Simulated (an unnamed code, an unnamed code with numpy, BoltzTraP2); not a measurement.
# LiHF2: deformation potentials from strained cells, part 2 of 2

Aim: how do the band edges of LiHF2 move and split under small strains? The cell was relaxed beforehand at this level; its volume lies 4.2 % under that of the starting entry.

unnamed code; DFT LDA, scalar-relativistic, plane waves, PAW.

So far. Step 5 (Strained cell: uniform, -0.5 %): The pressure is 1.10 GPa.

## 9. Strained cell: along z, -0.5 %

The same strain reversed: the difference of the two runs gives the linear term.

Input file input.yaml:

```yaml
crystal:
  lattice:
    - [1.4422707293, 0.8326952286, 4.3080996716]
    - [-1.4422707293, 0.8326952286, 4.3080996716]
    - [0.0, -1.6653909529, 4.3080995767]
  atoms:
    - { symbol: Li, position: [1.0, 0.0, 0.0] }
    - { symbol: H, position: [0.5, 0.5, 0.5] }
    - { symbol: F, position: [0.4125168872, 0.4125168872, 0.4125168872] }
    - { symbol: F, position: [0.5874831128, 0.5874831128, 0.5874831128] }
kpoints:
  mp_grid: { grid: [9, 9, 9] }
hamiltonian:
  xc: lda
scf:
  occupations: { method: gaussian, width: 0.01 }
  n_extra_bands: 7
output:
  forces: true
  stress: true
  eigenvalues: true
  eigenstates:
    kpoints:
      - [0.0, 0.0, 0.0]
      - [-0.376890262, -0.442775543, -0.442775543]
      - [-0.442775543, -0.376890262, -0.442775543]
      - [-0.442775543, -0.442775543, -0.376890262]
  write_potential: true
  volumetric_format: npy
relax:
  adjacent_minimum: "off"
  f_tol: 0.002
  max_steps: 30
```

Launch:

```console
$ dft run input.yaml --threads 2 --pin off --max-ram 5120MiB --backend cpu --events-out ev --progress --plain --runs-dir out
```

Numbers of over 12 decimals in the logs are rounded to 6 here.

The log of the run:

```text
[...]
Crystal: 4 atoms, lattice volume = 31.043 Å³
Basis set: ecut = 420 eV, 609 PW (Γ), FFT grids on a1−a2, a2, −a2+a3
Bands: 16, of which v1, the nominal top of the filled ones, is band 9 counted from 1 (8 counted from 0)
Symmetry: 12 space group operations
[...]
k-points: 85 of 729
[...]
--- Relaxed structure (4 steps of the walk, 4 accepted, 0 SCFs on fresh bases) ---
  F+E_penalty+E_count = -1808.77820334 eV   max|allowed force component| = 5.964e-4 eV/Å
  atoms:
    - { symbol: Li, position: [1.0, 5.551115123125783e-17, -5.551115123125783e-17] }
    - { symbol: H, position: [0.5, 0.5, 0.500000] }
    - { symbol: F, position: [0.412222, 0.412222, 0.412222] }
    - { symbol: F, position: [0.587778, 0.587778, 0.587778] }
[key lines of the parts left out:]
SCF converged after 3 iterations
Free energy (F): -1808.778203 eV
Fermi energy:    3.378962 eV
P = ⅓ Tr σ = 0.5522 GPa (5.522 kbar)
```

Wall time 4.8 s (2 threads of Arm Neoverse V2, shared host); peak memory 0.31 GiB; 9.3 s of CPU time.

From the run's Fermi level; bands 1 to 9 are filled. Levels at the listed points:

```
     k1       k2       k3  band 7 (eV)  band 8 (eV)  band 9 (eV)  band 10 (eV)  band 11 (eV)  band 12 (eV)
      0        0        0       -4.426       -4.374       -4.374         4.143         8.879         13.24
-0.3769  -0.4428  -0.4428       -4.798       -4.232       -4.141         5.082         8.681         11.92
-0.4428  -0.3769  -0.4428       -4.798       -4.232       -4.141         5.082         8.681         11.92
-0.4428  -0.4428  -0.3769       -4.798       -4.232       -4.141         5.082         8.681         11.92
```

## 10. Deformation potentials

Levels of different cells share no zero. Differences between bands need none; single edges are taken against a deep semicore band.

This step: DFT LDA, scalar-relativistic, plane waves, PAW (unnamed code with numpy post-processing).

Numbers from this step:

```
conduction volume potential             : -2.109 eV, from the deepest semicore band
valence volume potential                : 2.809 eV, from the deepest semicore band
longitudinal constants                  : 87.5, 87.5, 249.2 GPa, along x, y and z of the run's Cartesian frame, ions relaxed
modulus for uniform scaling (Voigt)     : 70.9 GPa
bulk modulus                            : 56.1 GPa
volume deformation potential of the gap : -4.918 eV, dE_gap/dlnV
pressure coefficient of the gap         : 81.4 meV/GPa
```

Central differences at +-0.005; hydro per unit volume strain; mean over a degenerate set; potential at the nuclei: smooth potential under a Gaussian of 0.2 Å, mean over atoms; neither reference gives absolute potentials. Deformation, by row:

```
strain        band             point  kx (Å⁻¹)  ky (Å⁻¹)  kz (Å⁻¹)  dE/d(strain), from the electrostatic potential at the nuclei (eV)  the same from the deepest semicore band (eV)  lowest branch less the mean (eV)  highest branch less the mean (eV)
 hydro  conduction                 Γ         0         0         0                                                                  -                                        -2.109                                 -                                  -
 hydro     valence  (0.38,0.44,0.44)     0.144     0.083    -0.611                                                                  -                                         2.809                                 -                                  -
    xx  conduction                 Γ         0         0         0                                                                  -                                        -3.137                                 -                                  -
    xx     valence  (0.38,0.44,0.44)     0.144     0.083    -0.611                                                                  -                                         1.915                                 -                                  -
    xx     valence  (0.38,0.44,0.44)         0    -0.166    -0.611                                                                  -                                         0.167                                 -                                  -
    zz  conduction                 Γ         0         0         0                                                                  -                                        -0.096                                 -                                  -
    zz     valence  (0.38,0.44,0.44)     0.144     0.083    -0.611                                                                  -                                         5.744                                 -                                  -
```

One per cent more volume, by uniform scaling, moves the gap of 8.26 eV by -49 meV.

## 11. Outcome

| Quantity | Value |
| --- | --- |
| conduction volume potential | -2.109 eV, from the deepest semicore band |
| valence volume potential | 2.809 eV, from the deepest semicore band |
| longitudinal constants | 87.5, 87.5, 249.2 GPa, along x, y and z of the run's Cartesian frame, ions relaxed |
| modulus for uniform scaling (Voigt) | 70.9 GPa |
| bulk modulus | 56.1 GPa |
| volume deformation potential of the gap | -4.918 eV, dE_gap/dlnV |
| pressure coefficient of the gap | 81.4 meV/GPa |

The gap changes by -4.92 eV per unit of uniform volume strain, and by 81 meV per GPa of hydrostatic pressure. Uniform shrinking of the cell opens the gap. Differences between bands need no reference. Shifts of a single edge depend on the reference, and the one used here is not absolute. A valley off the symmetry points is so flat that its masses mean little at room temperature. Heavy hole masses rest on level differences of a few meV, which the changing plane-wave count disturbs at this cutoff; they can be off by a quarter. Below cubic symmetry pressure strains the axes unequally, so the pressure coefficient is built from the potentials along the axes and differs from −a/B.

[Launcher and loader lines and one remark on files are left out of these logs.]

[Logs are printed without paths, hosts, clocks, repeated set-up lines and the standing remarks that a program may print on its own settings, such as how far it seeks lower states.]

[Hosts, paths, dates, database ids (printed as entryN), source tags and the programs' standing remarks are cut or masked in the printed files.]
